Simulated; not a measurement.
# Charge state −1 of K_i (8-fold void) in KBr (Fm-3m)

How does the lattice of KBr (Fm-3m) respond to K_i (8-fold void) at charge −1, and which states lie at the filling edge? The model is a cell of 54 host atoms with 1 K put in.

Program: an electronic-structure code. Level of theory: plane-wave PAW DFT, PBEsol and HSE06; relaxation and single points of a defect supercell at fixed charge in a uniform background. Results are calculated unless marked as measured.

In doubt: a hybrid run on one k-point (step 3), which bears on gaps, levels and energies.

**1. Set-up**

The cell holds 55 atoms: 28 K and 27 Br. Its edges and angles: a = 13.895 Å, b = 13.895 Å, c = 13.895 Å, α = 60.0°, β = 60.0°, γ = 60.0°. It derives from KBr (space group Fm-3m). Nearest the centre at fractional (0.083, 0.750, 0.750): K55 at 0.00 Å, Br54 at 2.84 Å, K17 at 2.84 Å, K13 at 2.84 Å, Br12 at 2.84 Å, K5 at 2.84 Å, Br16 at 2.84 Å, K35 at 2.84 Å. The cell carries charge −1.

As a file:

```xyz
55
Lattice="0.0000 9.8249 9.8249 9.8249 0.0000 9.8249 9.8249 9.8249 0.0000" Properties=species:S:1:pos:R:3 pbc="T T T"
K     0.0000    0.0000    0.0000
Br    3.2750    3.2750    3.2750
K     3.2750    3.2750    0.0000
Br    6.5499    6.5499    3.2750
K     6.5499    6.5499    0.0000
Br    9.8249    9.8249    3.2750
K     3.2750    0.0000    3.2750
Br    6.5499    3.2750    6.5499
K     6.5499    3.2750    3.2750
Br    9.8249    6.5499    6.5499
K     9.8249    6.5499    3.2750
Br   13.0999    9.8249    6.5499
K     6.5499    0.0000    6.5499
Br    9.8249    3.2750    9.8249
K     9.8249    3.2750    6.5499
Br   13.0999    6.5499    9.8249
K    13.0999    6.5499    6.5499
Br   16.3748    9.8249    9.8249
K     0.0000    3.2750    3.2750
Br    3.2750    6.5499    6.5499
K     3.2750    6.5499    3.2750
Br    6.5499    9.8249    6.5499
K     6.5499    9.8249    3.2750
Br    9.8249   13.0999    6.5499
K     3.2750    3.2750    6.5499
Br    6.5499    6.5499    9.8249
K     6.5499    6.5499    6.5499
Br    9.8249    9.8249    9.8249
K     9.8249    9.8249    6.5499
Br   13.0999   13.0999    9.8249
K     6.5499    3.2750    9.8249
Br    9.8249    6.5499   13.0999
K     9.8249    6.5499    9.8249
Br   13.0999    9.8249   13.0999
K    13.0999    9.8249    9.8249
Br   16.3748   13.0999   13.0999
K     0.0000    6.5499    6.5499
Br    3.2750    9.8249    9.8249
K     3.2750    9.8249    6.5499
Br    6.5499   13.0999    9.8249
K     6.5499   13.0999    6.5499
Br    9.8249   16.3748    9.8249
K     3.2750    6.5499    9.8249
Br    6.5499    9.8249   13.0999
K     6.5499    9.8249    9.8249
Br    9.8249   13.0999   13.0999
K     9.8249   13.0999    9.8249
Br   13.0999   16.3748   13.0999
K     6.5499    6.5499   13.0999
Br    9.8249    9.8249   16.3748
K     9.8249    9.8249   13.0999
Br   13.0999   13.0999   16.3748
K    13.0999   13.0999   13.0999
Br   16.3748   16.3748   16.3748
K    14.7373    8.1874    8.1874
```

Known beforehand: the electronic dielectric constant, 2.62, and the static one, 5.31, from a response run on this crystal (DFPT, PBEsol) at that run's own cell.

The cell's shortest repeat is 13.9 Å.

**2. Relaxing the atoms, PBEsol**

Random displacements of about 0.05 Å break the site symmetry at the start, so that the relaxation can reach a distorted minimum if there is one. Forces are taken at one point at (¼, ¼, ¼). The cell holds 1 electron more than the neutral one, with a uniform background that keeps it neutral on the whole.

Contents of qm1.relax/input.yaml:

```yaml
crystal:
  lattice:
    - [0.0, 3.27496591, 3.27496591]
    - [3.27496591, 0.0, 3.27496591]
    - [3.27496591, 3.27496591, 0.0]
  atoms:
    - { symbol: K, position: [0.0, 0.0, 0.0] }
    - { symbol: Br, position: [0.5, 0.5, 0.5] }
  supercell: [3, 3, 3]
  defects: [{ interstitial: { symbol: K, position: [0.083333, 0.75, 0.75] } }]
total_charge: -1
basis:
  ecutwfc: 420
  xc_grid: 2
hamiltonian:
  xc: pbesol
  pseudopotentials: { kind: paw, paw: { folder: soft_1 }, xc_functional: pbe }
kpoints:
  mp_grid: { grid: [1, 1, 1], shift: [0.25, 0.25, 0.25] }
scf:
  occupations: { method: fixed }
  max_iter: 80
output:
  forces: true
  charged_corrections:
    epsilon: 2.62
    static_epsilon: 5.31
    defect_position: [0.083333, 0.75, 0.75]
relax:
  f_tol: 0.02
  max_steps: 60
  random_displacement: { amplitude: 0.05, seed: 921 }
checkpoint:
  write: "../qm1.relax.run"
  compress: false
  write_wavefunctions: true
  write_every: 100000
```

The run is started by

```bash
dft run input.yaml --threads 8 --pin off --max-ram 18841MiB --backend cpu --events-out ev --progress --plain --runs-dir out
```

Numbers of over 12 decimals in the logs are rounded to 6 here.

The program printed:

```text
[... repeated set-up lines and file paths are left out, and long positions are rounded to six places ...]
Engine: dft, aarch64-unknown-linux-gnu
Pseudopotentials: kind: paw
Pseudopotential: K, paw, valence charge 9, recommended cutoff 420 eV (normal), soft_1/K.paw
Pseudopotential: Br, paw, valence charge 7, recommended cutoff 420 eV (normal), soft_1/Br.paw
Functional definition: PBEsol
  exchange = pbesol_x
  correlation = pbesol_c
Crystal: 55 atoms, lattice volume = 1896.768 Å³
Basis set: ecut = 420 eV, 37117 PW (Γ), exchange–correlation on 192×192×192 points (8 copies of the dense FFT grid, shifted against one another)
Bands: 276, of which v1, the nominal top of the filled ones, is band 221 counted from 1 (220 counted from 0)
Symmetry: 1 space group operations
k-points: 1
Non-local potential: K, projectors of the file, l = 0: 3, l = 1: 2, l = 2: 2
Non-local potential: Br, projectors of the file, l = 0: 2, l = 1: 2, l = 2: 2
PAW form: soft (Blöchl's): semilocal exchange-correlation on the pseudo side does not see the compensation charge
PAW frozen core: K, regenerated for the run's functional, and the local potential with it (the file was generated under x = pbe(κ = 0.804, μ = 0.219515), c = pbe(β = 0.066725))
PAW frozen core: Br, regenerated for the run's functional, and the local potential with it (the file was generated under x = pbe(κ = 0.804, μ = 0.219515), c = pbe(β = 0.066725))
PAW one-centre angular grid: K, 110 points (default); XC on 64 Gauss nodes
PAW one-centre angular grid: Br, 110 points (default); XC on 64 Gauss nodes
Initial density: superposition of atomic densities (chi_scale 0.1, normalization cell, long waves kept (reshape's long-wave potential 0.21 eV rms))
Initial wavefunctions: pseudopotential atomic-orbital guess
Functional: x = pbesol(κ = 0.804, μ = 0.123457), c = pbesol(β = 0.046)
SCF iter   1: F=—  HF=-116439.386901 eV  |F-HF|=—  |Δ(HF+E_count)|=         —  Δρ=3.79e-2  dr2=6.50e1  ethr=3.10e-3  ⟨swp⟩=7.0  Hψ=823  notcnv=0  defer=53
preconditioner: auto → Resta (q_TF=auto, 2.140 Å⁻¹)  ε∞=3.8  [insulator: Δε(μ)=0.014 eV  Ē_g=6.513 eV  n_scr=330 (ndim 8)  ℏωp=10.9 eV  f_vac=0.000  ε∞_Penn≈3.8]
SCF iter   2: F=—  HF=-116422.037343 eV  |F-HF|=—  |Δ(HF+E_count)|=    1.73e1  Δρ=1.25e-2  dr2=6.63e0  ethr=3.10e-3  ⟨swp⟩=7.0  Hψ=838  notcnv=0  defer=52
SCF iter   3: F=—  HF=-116419.424731 eV  |F-HF|=—  |Δ(HF+E_count)|=    2.61e0  Δρ=5.41e-3  dr2=1.01e0  ethr=1.50e-3  ⟨swp⟩=4.0  Hψ=452  notcnv=0  defer=52
SCF iter   4: F=—  HF=-116419.140911 eV  |F-HF|=—  |Δ(HF+E_count)|=   2.84e-1  Δρ=1.89e-3  dr2=1.12e-1  ethr=2.29e-4  ⟨swp⟩=4.0  Hψ=452  notcnv=0  defer=53
SCF iter   5: F=—  HF=-116419.165851 eV  |F-HF|=—  |Δ(HF+E_count)|=   2.49e-2  Δρ=3.84e-4  dr2=4.16e-3  ethr=2.53e-5  ⟨swp⟩=6.0  Hψ=450  notcnv=0  defer=53
SCF iter   6: F=—  HF=-116419.170886 eV  |F-HF|=—  |Δ(HF+E_count)|=   5.03e-3  Δρ=1.03e-4  dr2=2.40e-4  ethr=9.42e-7  ⟨swp⟩=3.0  Hψ=442  notcnv=0  defer=53
SCF iter   7: F=—  HF=-116419.171261 eV  |F-HF|=—  |Δ(HF+E_count)|=   3.75e-4  Δρ=2.95e-5  dr2=1.83e-5  ethr=5.43e-8  ⟨swp⟩=2.0  Hψ=447  notcnv=0  defer=53
SCF iter   8: F=-116419.171291 eV  HF=-116419.171291 eV  |F-HF|=6.87e-7  |Δ(HF+E_count)|=   2.95e-5  Δρ=7.28e-6  dr2=1.17e-6  ethr=2.26e-9  ⟨swp⟩=6.0  Hψ=917  notcnv=0
SCF 1 converged in 8 iterations: F = -116419.171291 eV  dr2 = 1.17e-6
  greatest PAW one-centre occupation: 0.987 electrons in one spin orbital (limit 2), on the K atom at site 54 (counted from 0), in its partial waves of l = 0
relax step   1: F+E_penalty+E_count = -116419.17129122 eV  Δ(F+E_penalty+E_count) = +0.000e0 eV  max|allowed force component| = 8.125e-1 eV/Å  Δτ_max = 0.0000 Å  (8 SCF iters, dr2 threshold 1.00e-5 eV, accepted)
[... the SCF cycles and remarks between the steps are left out from here to the last step ...]
relax step   2: F+E_penalty+E_count = -116419.99643597 eV  Δ(F+E_penalty+E_count) = -8.251e-1 eV  max|allowed force component| = 3.740e-1 eV/Å  Δτ_max = 0.1968 Å  (5 SCF iters, dr2 threshold 4.13e-5 eV, accepted)
relax step   3: F+E_penalty+E_count = -116420.31368131 eV  Δ(F+E_penalty+E_count) = -3.172e-1 eV  max|allowed force component| = 9.222e-2 eV/Å  Δτ_max = 0.1948 Å  (5 SCF iters, dr2 threshold 8.74e-6 eV, accepted)
relax step   4: F+E_penalty+E_count = -116420.35267740 eV  Δ(F+E_penalty+E_count) = -3.900e-2 eV  max|allowed force component| = 1.483e-2 eV/Å  Δτ_max = 0.0869 Å  (6 SCF iters, dr2 threshold 5.32e-7 eV, accepted)
iter 1 solved again at ethr=2.86e-11 eV; its pass at ethr=3.10e-3 eV (dr2=1.26e-7 eV) is discarded
SCF iter   1: F=—  HF=-116420.352691 eV  |F-HF|=—  |Δ(HF+E_count)|=         —  Δρ=1.90e-6  dr2=1.27e-7  ethr=2.86e-11  ⟨swp⟩=1.0  Hψ=673  notcnv=0  defer=51
SCF iter   2: F=-116420.352677 eV  HF=-116420.352677 eV  |F-HF|=2.18e-8  |Δ(HF+E_count)|=   1.36e-5  Δρ=9.90e-7  dr2=3.93e-8  ethr=2.26e-11  ⟨swp⟩=2.0  Hψ=730  notcnv=0
SCF 5 converged in 2 iterations: F = -116420.352677 eV  dr2 = 3.93e-8
relax step   5: F+E_penalty+E_count = -116420.35267744 eV  Δ(F+E_penalty+E_count) = -3.989e-8 eV  max|allowed force component| = 1.486e-2 eV/Å  Δτ_max = 0.0000 Å  (2 SCF iters, accepted)
NSCF: frozen V_eff on 1 k-points
the band table was solved once a step of the walk had ended and its energy, with any forces and stress, was formed, with the checks that follow a solve (1370 applications of the Hamiltonian). They found nothing against the state; [...]
SCF converged after 2 iterations
Free energy (F): -116420.352677 eV
Harris-Foulkes:  -116420.352677 eV  (|F-HF|=2.18e-8)
Internal energy: -116420.352677 eV  (E = F + TS)
E sigma→0 (E₀):  -116420.352677 eV
Fermi energy:    5.681998 eV
--- Per-component energies (eV) ---
  E_band       = -3599.279641
  E_kinetic    = 10717.326225
  E_local      = -22357.584988  (includes V_loc(G=0)·N_el)
  E_nonlocal   = 1787.951794
  E_hartree    = 7406.021619
  E_xc         = -9034.252512
  E_vxc        = -7575.790076  (∫ρ·V_xc dr)
  E_paw        = -82600.110219  (= ΣΔE_a)
  E_vpaw       = -983.227268  (= ΣTr[D̂ρ^β])
  E_aug_tail   = -0.000153  (compensation charges beyond the density's cutoff)
  E_ewald      = -22345.216544
  E_core_change = 5.512102  (= ΣΔE_core)
  E_smearing   = -0.000000  (= −TS)
  E_closure    = 0.000000  (closes the sum)
  E_deformation_potential = -9.814067  (in the stress; not in F)
  Σ components = -116420.352677   (vs F -116420.352677, Δ=0.00e0)
--- Forces (eV/Å), atoms counted from 1 ---
  atom   1  K      0.00155496     0.00038202     0.00028825
  atom   2  Br    -0.00001479     0.00008013    -0.00111284
  [... 2 atoms left out ...]
  atom   5  K      0.01380181    -0.01323758     0.01135296
  [... 6 atoms left out ...]
  atom  12  Br     0.00956548    -0.00913741     0.01119272
  atom  13  K      0.01166907     0.01371812    -0.00942850
  [... 2 atoms left out ...]
  atom  16  Br     0.00581833     0.00786316    -0.01021177
  atom  17  K     -0.00801663    -0.01058478    -0.01074678
  atom  18  Br    -0.00766628    -0.00668199    -0.01206714
  [... 16 atoms left out ...]
  atom  35  K     -0.01485557     0.01175277     0.00962471
  [... 5 atoms left out ...]
  atom  41  K      0.00132210    -0.00154056    -0.00048443
  [... 12 atoms left out ...]
  atom  54  Br    -0.01160115     0.00499011     0.00896608
  atom  55  K      0.00169478     0.00273071     0.00252570
  max |Σ_I F_I| component: 8.55e-6 eV/Å
--- Charged-cell corrections in eV (Makov–Payne, q = -1.000 e, ε = 5.310) ---
  F (periodic)     = -116420.352677  (uncorrected; the corrections below are reported, never added to it)
  E_corr1          = +0.316370  (monopole, q²α_M/2εL)
  F Makov-Payne    = -116420.036307  (F + E_corr1; no measured alignment; for a localised charge, not one spread in a band: unchecked)
  no potential alignment in this run, which stands beside a crystal: run the host's input off dft write-host-input, and read the two finished runs by dft place-levels (neither reads a slab, a wire or a sheet, whose cell leaves a vacuum)
--- Band table (eV) ---
  k-point 0: bands = ["-27.0587", "-26.7076", "-26.6992", "-26.6959", [... 268 left out ...] "9.0458", "9.0498", "9.1416", "9.2493"]
--- Relaxed structure (5 steps of the walk, 5 accepted, 0 SCFs on fresh bases) ---
  F+E_penalty+E_count = -116420.35267744 eV   max|allowed force component| = 1.486e-2 eV/Å
  atoms:
    - { symbol: K, position: [-0.001497, 0.002325, 0.002336] }
    - { symbol: Br, position: [0.166445, 0.166899, 0.166571] }
    [... 2 atoms left out ...]
    - { symbol: K, position: [-0.012572, 0.039178, 0.653083] }
    [... 6 atoms left out ...]
    - { symbol: Br, position: [0.170297, 0.487375, 0.837223] }
    - { symbol: K, position: [-0.014084, 0.653186, 0.039741] }
    [... 2 atoms left out ...]
    - { symbol: Br, position: [0.170658, 0.837451, 0.488025] }
    - { symbol: K, position: [-0.012833, 0.652922, 0.652998] }
    - { symbol: Br, position: [0.171048, 0.837744, 0.836026] }
    [... 16 atoms left out ...]
    - { symbol: K, position: [0.372989, 0.654126, 0.653109] }
    [... 5 atoms left out ...]
    - { symbol: K, position: [0.663270, 0.002369, 0.664977] }
    [... 12 atoms left out ...]
    - { symbol: Br, position: [0.821246, 0.836796, 0.837898] }
    - { symbol: K, position: [0.083260, 0.749345, 0.750158] }
```

Elapsed: 57 s, on 8 threads of Arm Neoverse V2, shared host; peak memory 3 GiB; 7.1 min of CPU time.

The steps of the relaxation:

```tsv
step	energy less that of the first step (eV)	largest force component (eV/Å)
1	0.0000	0.8125
2	-0.8251	0.3740
3	-1.1424	0.0922
4	-1.1814	0.0148
5	-1.1814	0.0149
```

The atoms that moved most (Å, from the sites as typed, ahead of the random displacement, the mean shift of all atoms taken out):

```tsv
atom	dx	dy	dz	length
K13	0.262	0.254	-0.270	0.454
K17	-0.265	-0.258	-0.260	0.452
K35	-0.252	0.259	0.268	0.450
K5	0.255	-0.255	0.263	0.446
Br12	-0.082	0.076	-0.087	0.142
Br54	0.083	-0.072	-0.084	0.138
Br18	0.074	0.072	0.088	0.135
Br16	-0.073	-0.076	0.081	0.133
```

The largest force component ends at 0.0149 eV/Å, within the tolerance of 0.02 eV/Å. The energy fell by 1.18 eV, counted from the randomly displaced start.

Neighbours of K55 at the end:

```tsv
atom	distance (Å)
Br12	2.972
Br54	2.973
Br18	2.973
Br16	2.974
K13	3.285
K17	3.286
K35	3.287
K5	3.288
```

**3. Relaxing the atoms, HSE06**

A change of functional changes the forces, most of all where a carrier localises, so the structure is relaxed again under HSE06.

The sampling is now the zone centre alone.

Contents of qm1.hrelax/input.yaml:

```yaml
crystal:
  checkpoint: "../qm1.relax.run"
  host: checkpoint
total_charge: -1
basis:
  ecutwfc: 420
  xc_grid: 2
hamiltonian:
  xc: hse06
  pseudopotentials: { kind: paw, paw: { folder: soft_1 } }
kpoints:
  mp_grid: { grid: [1, 1, 1] }
scf:
  occupations: { method: fixed }
  max_iter: 80
output:
  forces: true
  charged_corrections:
    epsilon: 2.62
    static_epsilon: 5.31
    defect_position: [0.083333, 0.75, 0.75]
relax:
  f_tol: 0.03
  max_steps: 40
  escape_saddle: false
checkpoint:
  read: "../qm1.relax.run"
  write: "../qm1.hrelax.run"
  compress: false
  write_wavefunctions: true
  write_every: 100000
```

The program printed:

```text
[...]
Warning: checkpoint.read: hamiltonian.xc differs: saved pbesol, current hse06; the SCF iterates under this deck's functional from the saved state
crystal.checkpoint: the structure is that of <dir>, a `relax` run, at its step 5: its result, under pbesol at a charge of -1 e; 55 atoms read, 0 with a starting moment; this deck's functional is hse06; crystal.structure_sha256 for this input is
[...]
davidson cushion auto → on  (no smearing: the cushion is to keep the highest requested band from converging to the state above it; pin scf.eigensolver.cushion to override)
Crystal: 55 atoms, lattice volume = 1896.768 Å³
Basis set: ecut = 420 eV, 37117 PW (Γ), exchange–correlation on 192×192×192 points (8 copies of the dense FFT grid, shifted against one another)
Bands: 276, of which v1, the nominal top of the filled ones, is band 221 counted from 1 (220 counted from 0)
Symmetry: 1 space group operations
[...]
k-points: 1
[...]
SCF iter   8: F=-118291.082065 eV  HF=-118291.082065 eV  |F-HF|=3.39e-9  |Δ(HF+E_count)|=   3.19e-9  Δρ=6.42e-7  dr2=9.49e-9  ethr=4.06e-11  ⟨swp⟩=5.0  Hψ=807  notcnv=0
SCF 1 converged in 8 iterations: F = -118291.082065 eV  dr2 = 9.49e-9
[...]
Exchange kernel: α = 0.2500, screened, ω = 0.2079 Å⁻¹, Wigner–Seitz truncation, v(0) = 998.6398 eV·Å³, q-mesh 1×1×1, nearest image of the exchange supercell L = 13.89 Å, pair-density grid 50×50×50, without the augmentation charges, whose exchange is taken in [...]
Frozen-core exchange: fock
[...]
SCF iter   6: F=-118370.072862 eV  HF=-118370.072869 eV  |F-HF|=7.87e-6  |Δ(HF+E_count)|=   9.18e-6  Δρ=1.29e-5  dr2=3.67e-6  ethr=1.06e-8  ⟨swp⟩=5.0  Hψ=748  notcnv=0
SCF 2 stopped early in 6 iterations: F = -118370.072862 eV  dr2 = 3.67e-6
  Residual-converged pass: ⟨swp⟩=4.0  Hψ=781  notcnv=0  max |occ|·‖R‖ = 6.2e-6 eV (tolerance 6.7e-6 eV)  dr2=3.63e-6  dr2_onsite=1.03e-7  max |Δocc| = 0.0e0
hybrid outer 1: dexx = +6.158e-2 eV, tail = 7.51e-5 eV
SCF iter   1: F=—  HF=-118370.074886 eV  |F-HF|=—  |Δ(HF+E_count)|=         —  Δρ=1.88e-5  dr2=4.74e-6  ethr=8.49e-8  ⟨swp⟩=6.0  Hψ=807  notcnv=0
[...]
SCF iter   3: F=-118370.074885 eV  HF=-118370.074885 eV  |F-HF|=2.98e-8  |Δ(HF+E_count)|=   4.90e-8  Δρ=1.09e-6  dr2=7.88e-8  ethr=4.46e-11  ⟨swp⟩=5.0  Hψ=846  notcnv=0
SCF 3 converged in 3 iterations: F = -118370.074885 eV  dr2 = 7.88e-8
[...]
hybrid outer 2: dexx = +9.352e-7 eV, tail = 1.80e-7 eV, Δε = 1.65e-3 eV (about 7.91e-5 eV left of the loop's levels), ΔF = 5.58e-3 eV/Å (tail 1.28e-3)
WARN: the filled states extend beyond the cell (their overlap across the Brillouin zone is 0.084, against 0 in a metal and nearly 1 for localised states). With one k-point a hybrid's gap, moments and forces can then be wrong. [...]
relax step   1: F+E_penalty+E_count = -118370.07488582 eV  Δ(F+E_penalty+E_count) = +0.000e0 eV  max|allowed force component| = 6.582e-3 eV/Å  Δτ_max = 0.0000 Å  (17 SCF iters, accepted)
hybrid SCF converged: 2 outer / 9 inner (+8 warm-up), last move |dexx| = 9.35e-7 eV, tail = 1.80e-7 eV
Stability not checked: this state was not tested for a lower state beside it, because the functional holds exact exchange (a hybrid, or Hartree-Fock), whose exchange loop this test does not read (fock_operator; see scf.lower_state_search)
Free energy (F): -118370.074886 eV
[...]
Internal energy: -118370.074886 eV  (E = F + TS)
E sigma→0 (E₀):  -118370.074886 eV
Fermi energy:    5.935559 eV
[...]
--- Forces (eV/Å), atoms counted from 1 ---
  atom   1  K      0.00190454     0.00034953    -0.00010147
  atom   2  Br     0.00003838     0.00068542    -0.00068575
  [... 2 atoms left out ...]
  atom   5  K     -0.00091797     0.00172248    -0.00395053
  [... 6 atoms left out ...]
  atom  12  Br     0.00269198     0.00071558     0.00485918
  atom  13  K     -0.00364436    -0.00102848     0.00658177
  [... 2 atoms left out ...]
  atom  16  Br    -0.00194112     0.00043994    -0.00068293
  atom  17  K      0.00584136     0.00280025     0.00293768
  atom  18  Br     0.00181725     0.00299995    -0.00390141
  [... 16 atoms left out ...]
  atom  35  K      0.00012867    -0.00326905    -0.00605926
  [... 18 atoms left out ...]
  atom  54  Br    -0.00240583    -0.00290638     0.00210465
  atom  55  K     -0.00144667    -0.00016409    -0.00074340
  max |Σ_I F_I| component: 1.16e-4 eV/Å
--- Charged-cell corrections in eV (Makov–Payne, q = -1.000 e, ε = 5.310) ---
[...]
E_corr1          = +0.316370  (monopole, q²α_M/2εL)
[...]
--- Band table (eV) ---
[...]
guard bands above this table: 26 of the run's 276 bands. The solve was not asked for them (output.publish_guard_bands: true or output.eigenvalues: true publishes all)
--- Relaxed structure (1 steps of the walk, 1 accepted, 0 SCFs on fresh bases) ---
  F+E_penalty+E_count = -118370.07488582 eV   max|allowed force component| = 6.582e-3 eV/Å
  atoms:
    - { symbol: K, position: [-0.001497, 0.002325, 0.002336] }
    - { symbol: Br, position: [0.166445, 0.166899, 0.166571] }
    [... 2 atoms left out ...]
    - { symbol: K, position: [-0.012572, 0.039178, 0.653083] }
    [... 6 atoms left out ...]
    - { symbol: Br, position: [0.170297, 0.487375, 0.837223] }
    - { symbol: K, position: [-0.014084, 0.653186, 0.039741] }
    [... 2 atoms left out ...]
    - { symbol: Br, position: [0.170658, 0.837451, 0.488025] }
    - { symbol: K, position: [-0.012833, 0.652922, 0.652998] }
    - { symbol: Br, position: [0.171048, 0.837744, 0.836026] }
    [... 16 atoms left out ...]
    - { symbol: K, position: [0.372989, 0.654126, 0.653109] }
    [... 18 atoms left out ...]
    - { symbol: Br, position: [0.821246, 0.836796, 0.837898] }
    - { symbol: K, position: [0.083260, 0.749345, 0.750158] }
```

It took 94 s on 8 threads; peak memory 3.7 GiB; 12 min of CPU time.

No atom moved by 0.005 Å in the relaxation.

The largest force component ends at 0.0066 eV/Å, within the tolerance of 0.03 eV/Å.

[end of part 1 of 2]

[Logs are printed without paths, hosts, clocks, repeated set-up lines and the standing remarks that a program may print on its own settings, such as how far it seeks lower states.]

[Hosts, paths, dates, database ids (printed as entryN), source tags and the programs' standing remarks are cut or masked in the printed files.]

[A defect's name tells the site on which it was built; relaxed atoms can leave that site.]

[For some hosts the program warned that the k-mesh of the response run may be too coarse for force constants and the static dielectric constant; such warnings are not shown here.]
